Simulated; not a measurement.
# Bands by layer and vacuum level of the (001) face of hcp Sc (6-atom slab)

Wanted: the bands by layer, the work function or ionisation potential, and valence spectra of the (001) face of hcp Sc (6-atom slab).

Calculated with an electronic-structure code; DFT, PBEsol, plane-wave PAW, default files, scalar-relativistic.

## Step 1: The structure

The cell holds 6 atoms: 6 Sc. Cell: a = 3.309 Å, b = 3.309 Å, c = 29.183 Å, α = 90.0°, β = 90.0°, γ = 120.0°. It derives from Sc. How the cell was made: stoichiometric; both faces alike. Regions: L1, 1 atom (1 Sc); L2, 1 atom (1 Sc); L3, 1 atom (1 Sc); rest, 3 atoms (3 Sc). Vacuum lies along c.

## Step 2: Relaxing the atoms

Levels and vacuum steps follow bond lengths, so the atoms are relaxed first. 2 atoms are held to stand for the bulk.

Contents of input.yaml:

```yaml
crystal:
  lattice:
    - [3.309, 0.0, 0.0]
    - [-1.6545, 2.8656780611, 0.0]
    - [0.0, 0.0, 29.18325]
  atoms:
    - { symbol: Sc, position: [0.333333333, 0.666666667, 0.725870148] }
    - { symbol: Sc, position: [0.666666667, 0.333333333, 0.635522089] }
    - { symbol: Sc, position: [0.333333333, 0.666666667, 0.54517403] }
    - { symbol: Sc, position: [0.666666667, 0.333333333, 0.45482597] }
    - { symbol: Sc, position: [0.333333333, 0.666666667, 0.364477911] }
    - { symbol: Sc, position: [0.666666667, 0.333333333, 0.274129852] }
kpoints:
  mp_grid: { grid: [12, 12, 1] }
scf:
  occupations: { method: fermi_dirac, width: 0.05 }
  n_extra_bands: 8
hamiltonian:
  xc: pbesol
  pseudopotentials: { kind: paw }
output:
  forces: true
  write_potential: true
  volumetric_format: []
relax:
  f_tol: 0.03
  max_steps: 45
  constraints: [{ sites: [2, 3] }]
```

Command:

```bash
$ dft run input.yaml --threads 4 --pin off --max-ram 10240MiB --backend cpu --events-out ev --progress --plain --runs-dir out
```

Numbers of over 12 decimals in the logs are rounded to 6 here.

What it wrote:

```text
scf.n_extra_bands = 8 over 33 filled bands (N_el = 66.0): the run solves 41 bands
Engine: dft, aarch64-unknown-linux-gnu
Pseudopotentials: kind: paw
Pseudopotential: Sc, paw, valence charge 11, recommended cutoff 420 eV (normal), Sc.paw
Functional definition: PBEsol
  exchange = pbesol_x
  correlation = pbesol_c
Crystal: 6 atoms, lattice volume = 276.731 Å³
Basis set: ecut = 420 eV, 5521 PW (Γ), exchange–correlation on 48×48×400 points (8 copies of the dense FFT grid, shifted against one another)
Bands: 41, of which v1, the nominal top of the filled ones, is band 33 counted from 1 (32 counted from 0)
Symmetry: 12 space group operations
Space group: P-3m1 (ITA 164), of the structure as read, at distance tolerance 6.5e-5 Å
k-points: 19 of 144
Non-local potential: Sc, projectors of the file, l = 0: 3, l = 1: 2, l = 2: 3, l = 3: 1
PAW form: soft (Blöchl's): semilocal exchange-correlation on the pseudo side does not see the compensation charge
PAW frozen core: Sc, regenerated for the run's functional, and the local potential with it (the file was generated under x = pbe(κ = 0.804, μ = 0.219515), c = pbe(β = 0.066725))
PAW one-centre angular grid: Sc, 590 points (default); XC on 64 Gauss nodes
Initial density: superposition of atomic densities (neutral atoms: chi_scale 0, normalization atom), corrected by the library's trained network
Initial wavefunctions: pseudopotential atomic-orbital guess
Functional: x = pbesol(κ = 0.804, μ = 0.123457), c = pbesol(β = 0.046)
SCF iter   1: F=—  HF=-12666.539372 eV  |F-HF|=—  |Δ(HF+E_count)|=         —  Δρ=4.23e-3  dr2=7.60e-1  ethr=1.77e-3  ⟨swp⟩=9.1  Hψ=3824  notcnv=0
preconditioner: auto → LDOS  [metal: Δε(μ)=0.006 eV  Ē_g=1.998 eV  σ=0.050 eV  W_gap=0.03  n_scr=18 (ndim 8)  ℏωp=9.5 eV  f_vac=0.401  D(μ)=15.66/eV (n_scr^D=154)  β→1.0]
SCF iter   2: F=—  HF=-12666.520987 eV  |F-HF|=—  |Δ(HF+E_count)|=   1.84e-2  Δρ=1.83e-3  dr2=1.37e-2  ethr=1.15e-3  ⟨swp⟩=2.1  Hψ=1035  notcnv=0
SCF iter   3: F=—  HF=-12666.520517 eV  |F-HF|=—  |Δ(HF+E_count)|=   4.70e-4  Δρ=4.47e-4  dr2=3.18e-3  ethr=2.07e-5  ⟨swp⟩=2.4  Hψ=1153  notcnv=0
SCF iter   4: F=—  HF=-12666.520482 eV  |F-HF|=—  |Δ(HF+E_count)|=   3.52e-5  Δρ=1.85e-4  dr2=3.98e-4  ethr=4.82e-6  ⟨swp⟩=1.3  Hψ=785  notcnv=0
SCF iter   5: F=—  HF=-12666.520469 eV  |F-HF|=—  |Δ(HF+E_count)|=   1.34e-5  Δρ=6.98e-5  dr2=3.91e-5  ethr=6.03e-7  ⟨swp⟩=1.4  Hψ=788  notcnv=0
SCF iter   6: F=-12666.520468 eV  HF=-12666.520471 eV  |F-HF|=2.38e-6  |Δ(HF+E_count)|=   2.23e-6  Δρ=1.98e-5  dr2=3.52e-6  ethr=3.41e-8  ⟨swp⟩=11.7  Hψ=6561  notcnv=0
SCF 1 converged in 6 iterations: F = -12666.520468 eV  dr2 = 3.52e-6
  Residual-converged pass: ⟨swp⟩=1.1  Hψ=856  notcnv=0  max |occ|·‖R‖ = 7.1e-9 eV (tolerance 1.0e-8 eV)  dr2=3.52e-6  dr2_onsite=5.49e-8  max |Δocc| = 4.6e-10
  greatest PAW one-centre occupation: 0.998 electrons in one spin orbital (limit 2), on the Sc atom at site 3 (counted from 0), in its partial waves of l = 0
relax step   1: F+E_penalty+E_count = -12666.52046836 eV  Δ(F+E_penalty+E_count) = +0.000e0 eV  max|allowed force component| = 3.741e-1 eV/Å  Δτ_max = 0.0000 Å  (6 SCF iters, dr2 threshold 2.25e-5 eV, accepted)
Initial density: handed on by an earlier stage of this run
Initial wavefunctions: those handed on with the density
SCF iter   1: F=—  HF=-12666.760507 eV  |F-HF|=—  |Δ(HF+E_count)|=         —  Δρ=9.78e-3  dr2=3.42e0  ethr=3.10e-3  ⟨swp⟩=4.8  Hψ=1942  notcnv=0
preconditioner: auto → LDOS  [metal: Δε(μ)=0.007 eV  Ē_g=2.058 eV  σ=0.050 eV  W_gap=0.04  n_scr=18 (ndim 8)  ℏωp=9.5 eV  f_vac=0.421  D(μ)=12.99/eV (n_scr^D=128)  β→1.0]
SCF iter   2: F=—  HF=-12666.629860 eV  |F-HF|=—  |Δ(HF+E_count)|=   1.31e-1  Δρ=4.80e-3  dr2=4.13e-1  ethr=3.10e-3  ⟨swp⟩=2.0  Hψ=1054  notcnv=0
SCF iter   3: F=—  HF=-12666.611381 eV  |F-HF|=—  |Δ(HF+E_count)|=   1.85e-2  Δρ=2.00e-3  dr2=7.48e-2  ethr=6.25e-4  ⟨swp⟩=2.3  Hψ=1052  notcnv=0
SCF iter   4: F=—  HF=-12666.608562 eV  |F-HF|=—  |Δ(HF+E_count)|=   2.82e-3  Δρ=7.34e-4  dr2=8.16e-3  ethr=1.13e-4  ⟨swp⟩=1.9  Hψ=913  notcnv=0
SCF iter   5: F=—  HF=-12666.608186 eV  |F-HF|=—  |Δ(HF+E_count)|=   3.76e-4  Δρ=2.07e-4  dr2=9.99e-4  ethr=1.24e-5  ⟨swp⟩=1.9  Hψ=864  notcnv=0
SCF iter   6: F=—  HF=-12666.608169 eV  |F-HF|=—  |Δ(HF+E_count)|=   1.67e-5  Δρ=6.96e-5  dr2=5.11e-5  ethr=1.51e-6  ⟨swp⟩=1.7  Hψ=817  notcnv=0
SCF iter   7: F=-12666.608167 eV  HF=-12666.608170 eV  |F-HF|=3.61e-6  |Δ(HF+E_count)|=   1.61e-6  Δρ=2.81e-5  dr2=8.20e-6  ethr=1.32e-8  ⟨swp⟩=12.0  Hψ=6833  notcnv=0
SCF 2 converged in 7 iterations: F = -12666.608167 eV  dr2 = 8.20e-6
relax step   2: F+E_penalty+E_count = -12666.60816689 eV  Δ(F+E_penalty+E_count) = -8.770e-2 eV  max|allowed force component| = 1.146e-1 eV/Å  Δτ_max = 0.1909 Å  (7 SCF iters, dr2 threshold 8.74e-6 eV, accepted)
SCF iter   1: F=—  HF=-12666.704251 eV  |F-HF|=—  |Δ(HF+E_count)|=         —  Δρ=7.83e-3  dr2=4.24e0  ethr=3.10e-3  ⟨swp⟩=4.0  Hψ=1854  notcnv=0
preconditioner: auto → LDOS  [metal: Δε(μ)=0.012 eV  Ē_g=2.069 eV  σ=0.050 eV  W_gap=0.06  n_scr=18 (ndim 8)  ℏωp=9.5 eV  f_vac=0.428  D(μ)=13.22/eV (n_scr^D=140)  β→1.0]
SCF iter   2: F=—  HF=-12666.626837 eV  |F-HF|=—  |Δ(HF+E_count)|=   7.74e-2  Δρ=3.22e-3  dr2=1.46e-1  ethr=3.10e-3  ⟨swp⟩=1.6  Hψ=964  notcnv=0
SCF iter   3: F=—  HF=-12666.619919 eV  |F-HF|=—  |Δ(HF+E_count)|=   6.92e-3  Δρ=1.48e-3  dr2=2.82e-2  ethr=2.21e-4  ⟨swp⟩=2.7  Hψ=1070  notcnv=0
SCF iter   4: F=—  HF=-12666.619698 eV  |F-HF|=—  |Δ(HF+E_count)|=   2.21e-4  Δρ=6.55e-4  dr2=4.36e-3  ethr=4.27e-5  ⟨swp⟩=2.0  Hψ=1027  notcnv=0
SCF iter   5: F=—  HF=-12666.619554 eV  |F-HF|=—  |Δ(HF+E_count)|=   1.44e-4  Δρ=1.71e-4  dr2=9.30e-4  ethr=6.60e-6  ⟨swp⟩=2.0  Hψ=894  notcnv=0
SCF iter   6: F=—  HF=-12666.619575 eV  |F-HF|=—  |Δ(HF+E_count)|=   2.06e-5  Δρ=7.51e-5  dr2=4.34e-5  ethr=1.41e-6  ⟨swp⟩=1.3  Hψ=786  notcnv=0
SCF iter   7: F=—  HF=-12666.619287 eV  |F-HF|=—  |Δ(HF+E_count)|=   2.88e-4  Δρ=2.97e-5  dr2=2.56e-5  ethr=6.57e-8  ⟨swp⟩=2.8  Hψ=1488  notcnv=0
SCF iter   8: F=—  HF=-12666.619287 eV  |F-HF|=—  |Δ(HF+E_count)|=   7.83e-7  Δρ=8.58e-6  dr2=1.08e-6  ethr=3.87e-8  ⟨swp⟩=1.3  Hψ=787  notcnv=0
SCF iter   9: F=—  HF=-12666.619288 eV  |F-HF|=—  |Δ(HF+E_count)|=   3.09e-7  Δρ=4.96e-6  dr2=3.84e-7  ethr=1.63e-9  ⟨swp⟩=2.1  Hψ=943  notcnv=0
SCF iter  10: F=-12666.619288 eV  HF=-12666.619288 eV  |F-HF|=1.26e-8  |Δ(HF+E_count)|=   2.37e-8  Δρ=1.39e-6  dr2=2.50e-8  ethr=1.52e-10  ⟨swp⟩=8.3  Hψ=5177  notcnv=0
SCF 3 converged in 10 iterations: F = -12666.619288 eV  dr2 = 2.50e-8
  greatest PAW one-centre occupation: 0.998 electrons in one spin orbital (limit 2), on the Sc atom at site 4 (counted from 0), in its partial waves of l = 0
relax step   3: F+E_penalty+E_count = -12666.61928778 eV  Δ(F+E_penalty+E_count) = -1.112e-2 eV  max|allowed force component| = 1.900e-2 eV/Å  Δτ_max = 0.1252 Å  (10 SCF iters, accepted)
NSCF: frozen V_eff on 19 k-points
the band table was solved once a step of the walk had ended and its energy, with any forces and stress, was formed, with the checks that follow a solve (3647 applications of the Hamiltonian). They found nothing against the state; the energy, forces and stress were not computed again (output.eigenvalues in the input reference)
WARN: The output density's exchange-correlation potential varies sharply where the density is thin. Do not read a vacuum level from v_tot or v_xc, or from such a field of the output density. On a cell that repeats whose density bears no net charge and no dipole along the vacuum's axis use v_es (v_loc + v_h of the components); under efield.dipole_correction with no amplitude use v_es + v_field, which holds any externa [...]
SCF converged after 10 iterations
Free energy (F): -12666.619288 eV
Harris-Foulkes:  -12666.619288 eV  (|F-HF|=1.26e-8)
Internal energy: -12666.489354 eV  (E = F + TS)
E sigma→0 (E₀):  -12666.554321 eV
Entropy (-TS):   -0.129933 eV (-21.656 meV/atom)
Fermi energy:    3.367573 eV
--- Per-component energies (eV) ---
  E_band       = -1395.178053
  E_kinetic    = 1560.481247
  E_local      = -52687.556981  (includes V_loc(G=0)·N_el)
  E_nonlocal   = 508.304053
  E_hartree    = 25343.246353
  E_xc         = -616.311396
  E_vxc        = -766.332827  (∫ρ·V_xc dr)
  E_paw        = -5592.854211  (= ΣΔE_a)
  E_vpaw       = -696.607707  (= ΣTr[D̂ρ^β])
  E_aug_tail   = 0.000061  (compensation charges beyond the density's cutoff)
  E_ewald      = 18817.427370
  E_core_change = 0.774150  (= ΣΔE_core)
  E_smearing   = -0.129933  (= −TS)
  E_closure    = -0.000000  (closes the sum)
  Σ components = -12666.619288   (vs F -12666.619288, Δ=0.00e0)
--- Forces (eV/Å), atoms counted from 1 ---
  atom   1  Sc    -0.00000000    -0.00000000     0.01899871
  atom   2  Sc     0.00000000     0.00000000     0.01423300
  atom   3  Sc     0.00000000    -0.00000000    -0.22618823
  atom   4  Sc     0.00000000     0.00000000     0.22618823
  atom   5  Sc     0.00000000    -0.00000000    -0.01423300
  atom   6  Sc     0.00000000     0.00000000    -0.01899871
  max |Σ_I F_I| component: 3.70e-17 eV/Å
--- Band table (eV; the first three rows and the last of 19) ---
  k-point 0: bands = [... 29 lower, 1.5469, 3.4169, 3.4233, 4.0129, 4.2900, 4.5799, 4.6969, 4.6969, ... 4 higher]
  k-point 1: bands = [... 29 lower, 1.6746, 3.4415, 3.4498, 3.8864, 4.1444, 4.4567, 4.5989, 4.6292, ... 4 higher]
  k-point 2: bands = [... 29 lower, 2.0202, 3.4461, 3.4626, 3.5999, 3.8633, 4.1961, 4.2620, 4.2733, ... 4 higher]
  k-point 18: bands = [... 29 lower, 2.9139, 2.9143, 2.9143, 2.9541, 3.3503, 3.3503, 3.7266, 3.7266, ... 4 higher]
--- Relaxed structure (3 steps of the walk, 3 accepted, 0 SCFs on fresh bases) ---
  F+E_penalty+E_count = -12666.61928778 eV   max|allowed force component| = 1.900e-2 eV/Å
  atoms:
    - { symbol: Sc, position: [0.333333, 0.666667, 0.715038] }
    - { symbol: Sc, position: [0.666667, 0.333333, 0.631557] }
    - { symbol: Sc, position: [0.333333, 0.666667, 0.54517403] }
    - { symbol: Sc, position: [0.666667, 0.333333, 0.45482597] }
    - { symbol: Sc, position: [0.333333, 0.666667, 0.368443] }
    - { symbol: Sc, position: [0.666667, 0.333333, 0.284962] }
```

Wall time 7.9 s (4 threads of Arm Neoverse V2, shared host); peak memory 0.74 GiB.

The steps of the relaxation:

```csv
step,energy less that of the first step (eV),largest force component (eV/Å)
1,0.0000,0.3741
2,-0.0877,0.1146
3,-0.0988,0.0190
```

The run keeps the 12 symmetry operations that it works with, so distortions that break them were not tested.

The atoms that moved most (Å):

| atom | dx | dy | dz | length |
| --- | --- | --- | --- | --- |
| Sc1 | 0.000 | 0.000 | -0.316 | 0.316 |
| Sc6 | 0.000 | 0.000 | 0.316 | 0.316 |
| Sc5 | 0.000 | 0.000 | 0.116 | 0.116 |
| Sc2 | 0.000 | 0.000 | -0.116 | 0.116 |

Final coordinates:

```xyz
6
Lattice="3.3090 0.0000 0.0000 -1.6545 2.8657 0.0000 0.0000 0.0000 29.1833" Properties=species:S:1:pos:R:3
Sc    0.0000    1.9105   20.8671
Sc    1.6545    0.9552   18.4309
Sc    0.0000    1.9105   15.9100
Sc    1.6545    0.9552   13.2733
Sc    0.0000    1.9105   10.7524
Sc    1.6545    0.9552    8.3161
```

Numbers from this step:

```yaml
free_energy: -12666.6193 eV
energy_at_zero_smearing: -12666.5543 eV
smearing_term_ts: 0.1299 eV
fermi_energy: 3.368 eV
symmetry_operations: 12
work_function_upper_face: 3.519 eV
work_function_lower_face: 3.519 eV
```

The relaxation ends 16 meV an atom lower, with a largest force component of 0.019 eV/Å on the free atoms.

(Continued in part 2 of 3.)

[Logs are printed without paths, hosts, clocks, repeated set-up lines and the standing remarks that a program may print on its own settings, such as how far it seeks lower states.]

[Hosts, paths, dates, database ids (printed as entryN), source tags and the programs' standing remarks are cut or masked in the printed files.]

[Maps of the electrostatic potential energy from the program leave out the sawtooth potential of an applied field or a dipole correction, so their vacuum need not be flat; work functions include it.]
